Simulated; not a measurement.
# CaSi2 with a Si vacancy: spectral function in the small cell's zone

Aim: the bands of CaSi2 with a Si vacancy unfolded onto the small cell's zone, to see what the defect does to them.

Main program and level: unnamed code; DFT, PBEsol, plane-wave PAW, default files, scalar-relativistic.

Most raw output is cut from this account.

**1. The host crystal**

The structure is trigonal, space group R-3m (No. 166). The conventional cell has a = 3.838 Å, b = 3.838 Å, c = 15.836 Å, α = 90.00°, β = 90.00°, γ = 120.00°. Ca has 8 Si at 3.10 to 3.12 Å nearest. Nearest to Si lie 3 Si at 2.41 Å and 4 Ca at 3.10 to 3.12 Å. Farther neighbours are not listed.

**2. The host crystal**

The perfect host is the reference for the supercell.

input.yaml

```yaml
crystal:
  lattice:
    - [1.9191307342, 1.108010646, 5.2785132902]
    - [-1.9191307342, 1.108010646, 5.2785132902]
    - [0.0, -2.216021292, 5.2785132902]
  atoms:
    - { symbol: Ca, position: [0.0, 0.0, 0.0] }
    - { symbol: Si, position: [0.19683955, 0.19683955, 0.19683955] }
    - { symbol: Si, position: [0.80316045, 0.80316045, 0.80316045] }
kpoints:
  mp_grid: { grid: [8, 8, 8] }
scf:
  occupations: { method: fermi_dirac, width: 0.05 }
  n_extra_bands: 4
hamiltonian:
  xc: pbesol
  pseudopotentials: { kind: paw }
output:
  forces: true
  stress: true
```

Started as:

```
dft run input.yaml --threads 2 --pin off --max-ram 6144MiB --backend cpu --events-out ev --progress --plain --runs-dir out
```

Run time: 1.6 s. Hardware: 2 threads of Arm Neoverse V1, shared host; peak memory 0.34 GiB; 3 s of CPU time.

This step gave:

| Item | Value |
| --- | --- |
| free energy | -3037.9597 eV |
| energy at zero smearing | -3037.9561 eV |
| smearing term TS | 0.007283 eV |
| Fermi energy | 7.235 eV |
| symmetry operations | 12 |
| pressure | -1.492 GPa |

The run ends at a pressure of -1.49 GPa, with forces up to 0.073 eV/Å.

**3. Relaxation**

System of this step: Ca8Si15. The cell holds 23 atoms: 8 Ca and 15 Si. Its edges and angles: a = 6.648 Å, b = 9.576 Å, c = 9.576 Å, α = 73.4°, β = 103.4°, γ = 76.6°. It derives from CaSi2. How the cell was made: vacancy; removed: Si. Nearest the centre at fractional (0.303, 0.670, 0.080): Si10 at 2.41 Å, Si15 at 2.41 Å, Si9 at 2.41 Å, Ca2 at 3.10 Å, Ca7 at 3.10 Å, Ca1 at 3.10 Å, Ca6 at 3.12 Å, Si17 at 3.84 Å.

Atoms near a foreign or missing neighbour move off the ideal sites, so they are relaxed first.

input.yaml

```yaml
crystal:
  lattice:
    - [0.0, 6.648063876, 0.0]
    - [-7.6765229368, 2.216021292, -5.2785132902]
    - [-7.6765229368, -2.216021292, 5.2785132902]
  atoms:
    - { symbol: Ca, position: [0.0, 0.75, 0.75] }
    - { symbol: Ca, position: [0.5, 0.875, 0.875] }
    - { symbol: Ca, position: [0.0, 0.5, 0.5] }
    - { symbol: Ca, position: [0.5, 0.625, 0.625] }
    - { symbol: Ca, position: [0.0, 0.25, 0.25] }
    - { symbol: Ca, position: [0.5, 0.375, 0.375] }
    - { symbol: Ca, position: [0.0, 0.0, 0.0] }
    - { symbol: Ca, position: [0.5, 0.125, 0.125] }
    - { symbol: Si, position: [0.19683955, 0.454740675, 0.045259325] }
    - { symbol: Si, position: [0.69683955, 0.579740675, 0.170259325] }
    - { symbol: Si, position: [0.19683955, 0.204740675, 0.795259325] }
    - { symbol: Si, position: [0.69683955, 0.329740675, 0.920259325] }
    - { symbol: Si, position: [0.19683955, 0.954740675, 0.545259325] }
    - { symbol: Si, position: [0.69683955, 0.079740675, 0.670259325] }
    - { symbol: Si, position: [0.19683955, 0.704740675, 0.295259325] }
    - { symbol: Si, position: [0.69683955, 0.829740675, 0.420259325] }
    - { symbol: Si, position: [0.80316045, 0.545259325, 0.954740675] }
    - { symbol: Si, position: [0.80316045, 0.295259325, 0.704740675] }
    - { symbol: Si, position: [0.30316045, 0.420259325, 0.829740675] }
    - { symbol: Si, position: [0.80316045, 0.045259325, 0.454740675] }
    - { symbol: Si, position: [0.30316045, 0.170259325, 0.579740675] }
    - { symbol: Si, position: [0.80316045, 0.795259325, 0.204740675] }
    - { symbol: Si, position: [0.30316045, 0.920259325, 0.329740675] }
kpoints:
  mp_grid: { grid: [6, 4, 4] }
scf:
  occupations: { method: fermi_dirac, width: 0.05 }
  n_extra_bands: 24
hamiltonian:
  xc: pbesol
  pseudopotentials: { kind: paw }
output:
  forces: true
relax:
  f_tol: 0.04
  max_steps: 40
```

It took 3.7 min on 2 threads; peak memory 1.6 GiB; 7.4 min of CPU time.

Relaxation path:

```csv
step,energy less that of the first step (eV),largest force component (eV/Å)
1,0.0000,0.3815
2,-0.0519,0.1532
3,-0.0656,0.0250
```

The run keeps the 2 symmetry operations that it works with, so distortions that break them were not tested.

The atoms that moved most (Å):

```csv
atom,dx,dy,dz,length
Ca6,0.000,0.005,-0.081,0.081
Ca7,-0.072,-0.030,0.012,0.079
Ca1,0.072,-0.030,0.012,0.079
Ca2,0.000,0.059,0.014,0.060
Si13,-0.029,-0.004,0.026,0.038
Si11,0.029,-0.004,0.026,0.038
Si23,-0.014,-0.027,0.016,0.035
Si19,0.014,-0.027,0.016,0.035
```

This step gave:

```
free energy             : -23679.5792 eV
energy at zero smearing : -23679.5419 eV
smearing term TS        : 0.07447 eV
Fermi energy            : 6.743 eV
symmetry operations     : 2
```

The relaxation ends 2.9 meV an atom lower, with a largest force component of 0.025 eV/Å.

**4. Effective bands**

The supercell folds the bands of 8 small cells together. Projecting each state on the small cell's wave vectors undoes that and gives the initial-state part of what angle-resolved photoemission maps, without matrix elements.

input.yaml

```yaml
crystal:
  lattice:
    - [0.0, 6.648063876, 0.0]
    - [-7.6765229368, 2.216021292, -5.2785132902]
    - [-7.6765229368, -2.216021292, 5.2785132902]
  atoms:
    - { symbol: Ca, position: [-0.0037106488, 0.7441454801, 0.7465061919] }
    - { symbol: Ca, position: [0.5096865486, 0.8737128476, 0.8762871524] }
    - { symbol: Ca, position: [0.0007382823, 0.5000218391, 0.4971656741] }
    - { symbol: Ca, position: [0.497246732, 0.6246580358, 0.6242211654] }
    - { symbol: Ca, position: [0.0007382823, 0.2528343259, 0.2499781609] }
    - { symbol: Ca, position: [0.49570671, 0.3826326252, 0.3673673748] }
    - { symbol: Ca, position: [-0.0037106488, 0.0034938081, 0.0058545199] }
    - { symbol: Ca, position: [0.497246732, 0.1257788346, 0.1253419642] }
    - { symbol: Si, position: [0.1986597148, 0.457440273, 0.0442818986] }
    - { symbol: Si, position: [0.6955930412, 0.5799462231, 0.1700537769] }
    - { symbol: Si, position: [0.1978764074, 0.2004636, 0.7958214444] }
    - { symbol: Si, position: [0.6940478767, 0.3307513734, 0.9200918355] }
    - { symbol: Si, position: [0.1978764074, 0.9541785556, 0.5495364] }
    - { symbol: Si, position: [0.700949792, 0.0781925129, 0.6718074871] }
    - { symbol: Si, position: [0.1986597148, 0.7057181014, 0.292559727] }
    - { symbol: Si, position: [0.6940478767, 0.8299081645, 0.4192486266] }
    - { symbol: Si, position: [0.8053698785, 0.5451542571, 0.9567624857] }
    - { symbol: Si, position: [0.804024747, 0.2952740067, 0.7048215597] }
    - { symbol: Si, position: [0.3000983906, 0.4178196881, 0.8304095202] }
    - { symbol: Si, position: [0.804024747, 0.0451784403, 0.4547259933] }
    - { symbol: Si, position: [0.3062006974, 0.1696096885, 0.5803903115] }
    - { symbol: Si, position: [0.8053698785, 0.7932375143, 0.2048457429] }
    - { symbol: Si, position: [0.3000983906, 0.9195904798, 0.3321803119] }
kpoints:
  mp_grid: { grid: [6, 4, 4] }
scf:
  occupations: { method: fermi_dirac, width: 0.05 }
  n_extra_bands: 27
hamiltonian:
  xc: pbesol
  pseudopotentials: { kind: paw }
output:
  forces: true
  stress: true
  dos:
    projected:
      site_lists:
        Ca: [0, 1, 2, 3, 4, 5, 6, 7]
        Si: [8, 9, 10, 11, 12, 13, 14, 15, 16, 17, 18, 19, 20, 21, 22]
    de: 0.05
    e_range: [-30, 12]
    method: { smearing: { sigma: 0.1, scheme: gaussian } }
  eigenstates:
    kpoints:
      - [0.0, 0.0, 0.0]
      - [0.0, -0.08333333, 0.08333333]
      - [0.0, -0.16666667, 0.16666667]
      - [0.0, -0.25, 0.25]
      - [0.0, -0.33333333, 0.33333333]
      - [0.0, -0.41666667, 0.41666667]
      # [... 38 more points ...]
      - [-0.38601575, 0.46200525, 0.38601575]
      - [-0.5, 0.5, -0.5]
    e_range: [-9.0, 4.0]
    unfold: { supercell_matrix: [[1, 1, -2], [-2, 2, -1], [-2, 2, 1]] }
```

Run time: 6.2 min. Hardware: 2 threads; peak memory 2.3 GiB; 12 min of CPU time.

Numbers from this step:

| Item | Value |
| --- | --- |
| free energy | -23679.5791 eV |
| pressure | -1.736 GPa |
| zero of energy | Fermi level |
| share of occupied states in no projected shell | 0.0245 of the occupied states in the window |
| DOS at the Fermi level | 9.179 states/eV/cell |

A(k,E), total over k along the path and E. Zero: Fermi level.

Values in eV⁻¹, 12 rows by 16 columns, each cell a mean:
```
2.29 1.13 1.49 1.44 1.45 1.22 1.28 0.56 0.43 1.33 2.55 1.95 0.63 0.43 0.66 0.68
0.59 1.74 1.88 1.41 1.11 0.36 0.22 0.51 0.62 1.02 0.38 0.61 0.95 0.64 0.52 0.82
0.47 1.07 1.56 0.77 0.37 0.77 0.71 0.55 0.85 0.39 0.33 0.26 0.64 0.82 0.77 0.60
0.81 1.05 0.76 0.68 0.43 0.25 0.42 0.80 0.73 0.43 0.73 0.43 0.26 0.36 0.25 0.38
1.03 0.81 0.64 0.67 0.56 0.73 0.74 0.90 0.98 1.10 0.92 1.06 0.90 0.75 0.67 0.78
0.65 0.16 0.23 0.50 0.45 0.72 1.01 1.19 1.18 0.95 0.96 1.16 1.11 0.96 1.02 0.91
0.25 0.08 0.07 0.47 1.02 0.63 0.30 0.51 0.42 0.52 0.31 0.31 0.63 0.41 0.34 0.90
0.57 0.10 0.06 0.22 0.45 0.64 0.67 0.12 0.08 0.49 0.63 0.62 0.28 0.58 0.70 0.13
0.19 0.72 0.64 0.74 0.44 0.12 0.11 0.07 0.25 0.29 0.08 0.13 0.43 0.12 0.11 0.08
0.03 0.11 0.25 0.10 0.35 0.35 0.21 0.39 0.44 0.06 0.03 0.03 0.22 0.42 0.18 0.32
0.02 0.03 0.03 0.03 0.08 0.68 0.93 0.58 0.25 0.04 0.02 0.02 0.05 0.54 1.02 0.71
0.01 0.02 0.02 0.02 0.15 0.60 0.54 0.53 0.20 0.02 0.01 0.01 0.04 0.54 0.49 0.55
```
Columns: k along the path (Å⁻¹) from 0 to 4.83 (not evenly spaced); rows upwards: E (eV) from -8.7 to 3.25.

Peaks of A(k,E) at the labelled points: for each region the eleven nearest the zero at most, each over 6 % of that point's highest, less those above the energy where the solved bands run out; weight and spread sum the levels within three half widths or 0.3 eV, so near peaks share levels. Peaks of the spectral function, the first 40 of 73 rows:

```csv
point,weight on,E (eV),A (1/eV),weight near the peak,rms spread of levels (eV)
Γ,total,-4.38,1.168,0.648,0.145
Γ,total,-3.6,0.63,0.423,0.259
Γ,total,-2.3,1.742,0.798,0.047
Γ,total,-1.16,1.435,0.915,0.142
Γ,total,0.1,1.465,1.084,0.215
Γ,total,3.08,4.807,2.908,0.143
T,total,-5.66,1.998,0.938,0
T,total,-1.34,0.784,0.681,0.195
T,total,-1.06,0.951,0.647,0.165
T,total,0.4,3.148,2.202,0.166
T,total,0.68,2.423,2.368,0.211
T,total,1.32,1.08,0.493,0.164
T,total,2,3.77,2.229,0.13
T,total,2.78,1.706,0.894,0.186
H_2,total,-6.8,0.747,0.725,0.205
H_2,total,-5.76,0.211,0.073,0.049
H_2,total,-4.06,1.704,0.899,0.085
H_2,total,-3.36,0.272,0.077,0.219
H_2,total,-2.52,1.245,1.002,0.181
H_2,total,-1.46,1.399,0.834,0.134
H_2,total,-0.28,0.245,0.054,0
H_2,total,0.32,0.721,0.265,0.063
H_2,total,0.78,1.712,0.779,0.044
H_2,total,2.78,1.678,1.017,0.15
H_0,total,-8.04,1.169,0.514,0.043
H_0,total,-7.42,1.504,1.16,0.156
H_0,total,-7.12,1.557,1.176,0.16
H_0,total,-5.98,0.18,0.053,0
H_0,total,-5,0.175,0.053,0.126
H_0,total,-4.08,1.825,0.872,0.047
H_0,total,-2.46,1.67,0.958,0.163
H_0,total,-1.58,1.42,0.907,0.14
H_0,total,0.74,1.611,0.952,0.163
H_0,total,2.66,1.637,0.999,0.149
L,total,-8.62,1.062,0.487,0
L,total,-7.64,0.773,0.33,0
L,total,-6.82,1.124,0.763,0.197
L,total,-6.42,0.754,0.763,0.197
L,total,-2.18,2.228,1.508,0.146
L,total,-1.58,1.869,1.295,0.251
```

The DOS has structure finer than the step of the table below, so its rows give means over 2 eV, whole bins alone (the curve runs from -24.0 to 3.02 eV). Peaks (eV: height): total -21.8: 122, -1.4: 19.3; Si 3p -2.2: 12.3, -1.4: 15.4, -0.1: 6.37, 2.2: 6.17; Si 3s -9.6: 5.07, -8.9: 5.60, -8.5: 5.52, -6.7: 4.69; Ca 3d* 1.5: 6.66, 2.6: 12.5; Ca 4s -5.1: 0.983, -1.2: 1.23, 0.4: 1.30, 2.2: 1.76.

* holds the states left over by the projection beside any projected weight of its own. The DOS by E, zero at the Fermi level; means over each step; values in states/eV/cell:

```csv
E (eV),total,Si 3p,Si 3s,Ca 3d*,Ca 4s,Ca 4p,Ca 3p
-22,24.0,0.204,0.0324,0,0.0252,0,23.7
-20,0,0,0,0,0,0,0
-18,0,0,0,0,0,0,0
-16,0,0,0,0,0,0,0
-14,0,0,0,0,0,0,0
-12,0.00604,5.0e-4,0.00432,1.4e-5,0.00119,1.8e-5,0
-10,4.38,0.874,3.12,0.0146,0.336,0.0313,0
-8,3.98,1.16,2.68,0.0264,0.0989,0.0220,0
-6,5.14,2.17,2.65,0.0628,0.227,0.0241,0
-4,6.86,5.24,1.00,0.117,0.459,0.0460,0
-2,14.0,11.7,0.787,0.779,0.653,0.0887,0
0,8.82,4.81,0.575,2.65,0.770,0.0183,0
2,14.9,4.55,1.24,7.98,1.10,0.0109,0
```

Simulated valence spectra by photon energy, shown to 13 eV, since a deeper line would dwarf them at some energies; the 100 % can be that line's tail at the edge; this run's widths, added to any smearing of the DOS itself: Gaussian 0.6 eV, Lorentzian 0.1 eV. The intensity by binding energy, zero at the Fermi level; values in % of the maximum within 13 eV:

```csv
binding energy (eV),21.2 eV,60 eV,1486.7 eV,5414.7 eV,9251.7 eV
-1.0,1.06,1.01,0.874,0.567,0.516
-0.5,5.36,4.50,3.06,1.97,1.80
0.0,38.4,31.2,19.9,12.9,11.8
0.5,57.3,48.6,32.1,20.5,18.9
1.0,88.3,83.2,58.6,35.0,31.5
1.5,91.2,95.7,74.1,43.1,38.1
2.0,56.4,70.8,61.6,34.8,30.3
2.5,47.1,66.7,63.4,36.3,31.8
3.0,39.4,59.4,62.5,38.7,34.8
3.5,31.1,49.0,53.9,34.4,31.4
4.0,17.0,28.0,33.5,22.4,20.6
4.5,11.3,19.5,42.0,37.9,37.3
5.0,15.4,27.4,70.5,67.5,67.2
5.5,13.9,25.1,67.0,64.3,64.0
6.0,11.8,22.0,60.6,58.0,57.5
6.5,14.1,27.2,75.4,72.1,71.4
7.0,10.5,20.7,59.1,56.7,56.2
7.5,9.02,18.4,57.6,56.5,56.3
8.0,7.06,14.8,48.8,48.3,48.2
8.5,11.6,24.9,85.3,85.1,85.0
9.0,13.1,28.4,98.5,98.6,98.6
9.5,11.7,25.8,91.5,92.1,92.3
10.0,10.3,22.9,84.6,85.9,86.3
10.5,7.45,16.7,64.6,66.3,66.8
11.0,2.63,5.88,23.3,24.0,24.2
11.5,-,0.821,3.17,3.04,3.01
12.0,-,0.366,1.41,1.21,1.15
12.5,-,0.269,1.08,0.845,0.785
```

Maxima picked by a test of local sharpness, so broad peaks and shoulders can be missing; peaks within 0.45 eV of a curve's cut are left out. Valence peaks, by row:

```csv
photon energy (eV),binding energy (eV),height (% of the maximum within 13 eV),main shell,its share (%)
21.2,8.85,13.36,Si 3s,60.36
21.2,6.55,14.26,Si 3s,41.22
21.2,5.1,15.82,Si 3p,37.15
21.2,1.25,100,Ca 3d*,69.45
60,21.9,350,Ca 3p,99.2
60,8.85,28.94,Si 3s,71.72
60,6.6,27.62,Si 3s,54.9
60,5.15,28.22,Si 3s,47.09
60,1.35,100,Si 3p,58.95
1487,21.9,2797,Ca 3p,99.85
1487,8.85,100,Si 3s,92.55
1487,7.5,57.9,Si 3s,90.5
1487,6.6,76.81,Si 3s,88.04
1487,5.15,73.58,Si 3s,80.55
1487,2.6,63.63,Si 3p,64.5
1487,1.4,75.28,Si 3p,63.32
5415,21.9,1295,Ca 3p,99.76
5415,8.85,100,Si 3s,96.08
5415,7.5,56.77,Si 3s,95.81
5415,6.6,73.37,Si 3s,95.68
5415,5.15,70.62,Si 3s,87.12
5415,3.1,38.8,Si 3s,53.78
5415,1.4,43.99,Si 3s,45.88
9252,21.9,900.1,Ca 3p,99.67
9252,8.9,100,Si 3s,96.51
9252,7.5,56.54,Si 3s,96.7
9252,6.6,72.67,Si 3s,97.1
9252,5.15,70.43,Si 3s,87.81
9252,3.15,35.09,Si 3s,59.49
9252,1.35,39.09,Si 3s,51.25
```

The intensity has structure finer than the step of the table below, so its rows give means over 1 eV, whole bins alone (the curve runs from -24.0 to 1.43 eV). Peaks (eV: height): Si K-beta -1.5: 100.0; Si K-beta, E along x -2.2: 82.4; Si K-beta, E along y -2.3: 84.7; Si K-beta, E along z -1.3: 166; Si L2,3 -8.9: 99.9, -7.5: 57.8, -6.6: 75.7, -5.2: 64.9.

Shapes are the site's partial DOS without matrix elements, which overweights lines from ligand s bands. Table of intensity by emission energy less the core level's binding energy, zero at the Fermi level; means over each step; values in % of the unpolarised maximum:

```csv
emission energy less the core level's binding energy (eV),Si K-beta,"Si K-beta, E along x","Si K-beta, E along y","Si K-beta, E along z","Si L2,3"
-23,0.472,0.326,0.326,0.763,0.0314
-22,2.50,1.67,1.67,4.18,1.41
-21,0.711,0.516,0.514,1.10,0.0938
-20,0.217,0.181,0.181,0.287,0.00851
-19,0.182,0.164,0.164,0.218,0.00936
-18,0.189,0.177,0.177,0.213,0.0112
-17,0.212,0.203,0.203,0.229,0.0139
-16,0.248,0.242,0.242,0.258,0.0180
-15,0.300,0.298,0.299,0.303,0.0245
-14,0.381,0.386,0.386,0.368,0.0359
-13,0.518,0.538,0.538,0.476,0.0601
-12,0.840,0.890,0.885,0.744,0.158
-11,2.83,2.91,2.88,2.70,24.1
-10,8.47,10.1,10.3,5.06,80.3
-9,12.2,16.4,16.2,4.02,92.3
-8,10.8,15.1,14.5,2.61,53.0
-7,15.9,21.7,22.9,3.09,58.0
-6,19.1,23.7,23.2,10.5,57.0
-5,23.9,19.3,18.9,33.6,54.2
-4,46.0,42.7,43.3,52.0,15.4
-3,83.5,73.5,73.5,103,19.7
-2,95.0,79.7,79.1,126,17.2
-1,76.8,46.7,48.2,135,14.9
0,26.8,18.3,18.3,40.6,6.49
```

Window up to 3.0 eV. Shell moments, by row:

```csv
element,shell,occupied states an atom,centre of occupied part (eV),rms width of occupied part (eV),centre up to the window's top (eV),rms width up to the window's top (eV)
Ca,4s,0.5132,-4.415,3.767,-1.707,4.149
Ca,3p,5.933,-21.92,0.1465,-21.92,0.1465
Ca,4p,0.05573,-4.439,3.045,-3.986,3.327
Si,3s,1.403,-7.171,2.765,-5.96,4.02
Si,3p,3.192,-3.283,2.874,-2.188,3.277
Ca,3d*,0.38,-1.765,1.76,1.439,1.578
```

Recipe: projected DOS times atomic cross section and asymmetry factor (unpolarised light, 54.7° from the beam), occupied states only, Fermi edge at 300 K, a Lorentzian width of 0.1 eV growing by 0 eV per eV of binding energy, and a resolution of 0.6 eV. Curves are cut 10 eV under the photon energy, above any shell that the free atom's threshold puts out of reach, or at the lower edge of the window: 11.2 eV at 21.2 eV, 24 eV at 60 eV, 24 eV at 1486.7 eV, 24 eV at 5414.7 eV and 24 eV at 9251.7 eV. A star in tables and legends marks shells that hold the states left over by the projection (2.5 % of the filled ones), a stand-in for orbitals that the files don't project on. Matrix elements of the solid and inelastic losses aren't modelled, nor non-dipole terms, which matter above 3 keV.

Share of each shell in the spectrum's area (%), by photon energy:

```csv
shell,21.2 eV,60 eV,1486.7 eV,5414.7 eV,9251.7 eV
Ca 4s,1.7,0.7,1.0,2.4,3.4
Ca 3p,0.0,40.9,77.0,64.3,56.3
Si 3s,13.5,15.2,15.9,29.8,37.7
Si 3p,35.0,31.7,6.0,3.4,2.6
Ca 3d*,49.8,11.5,0.1,0.0,0.0
```

States with weight above 0.08 nearest the zero at T of the zone, within the window kept, -9.0 to 3.3 eV (levels that the program groups as degenerate share a row):

```csv
E (eV),"weight, total"
-1.36,0.16
-1.06,0.10
-1.04,0.27
0.25,0.19
0.38,0.62
0.43,0.59
0.70,0.75
1.03,0.17
1.30,0.11
1.38,0.13
```

The largest force component on a free atom is 0.025 eV/Å, so the atoms are at rest for these settings too. At the Fermi level the DOS is 9.18 states/eV a cell.

**5. Outcome**

* least gap of the main run, on its meshes and path: under 0.05 eV or none
* weight of the stored levels near the edges (6 eV each way at most) held by levels of under half a state: 69 %, in 31.0 levels a point
* strongest listed peak within 13 eV of the zero, at 1486.7 eV: 8.8 eV binding, mostly Si 3s
* strongest listed peak within 13 eV of the zero, at 21.2 eV: 1.2 eV binding, mostly Ca 3d*

**Reading.** In CaSi2 with a Si vacancy, 6 % of the unfolded weight of the stored levels near the edges (6 eV each way at most) lies in levels of weight 0.8 or more, which follow one band of the small cell, and 69 % in levels under 0.5 (counting the strongest levels, 40 or so a point); close or degenerate levels can share a band's weight without a visible splitting, and the cell has no clear gap on its mesh. At 21.2 eV the valence spectrum has its highest listed peak within 10.8 eV at 1.2 eV (Ca 3d*). At 1486.7 eV the valence spectrum has its highest listed peaks within 13 eV at 1.4 eV (Si 3p), 2.6 eV (Si 3p), 5.2 eV (Si 3s), 6.6 eV (Si 3s) and 8.8 eV (Si 3s), and the deeper Ca 3p line at 21.9 eV is higher still (without the spin–orbit splitting that a measurement shows). The shell named is the one with most of the intensity, cross sections included, not always the one with most states there. In the main run, from 1486.7 eV towards hard X-rays the Si 3s share grows by 22 points, as its cross section falls more slowly with photon energy than those of the shells it gains on. The structure comes from a computed Materials Project entry, not from a measurement. Point labels of the unfolded spectra are those of the small cell's ideal zone; band tables of other cells use their own zones, and a strained cell shifts the points a little. One cell of 23 atoms and one direction of each star were sampled; over many such cells the split levels would merge into broadened bands.

[Logs are printed without paths, hosts, clocks, repeated set-up lines and the standing remarks that a program may print on its own settings, such as how far it seeks lower states.]

[Hosts, paths, dates, database ids (printed as entryN), source tags and the programs' standing remarks are cut or masked in the printed files.]

[Maps of the electrostatic potential energy from the program leave out the sawtooth potential of an applied field or a dipole correction, so their vacuum need not be flat; work functions include it.]
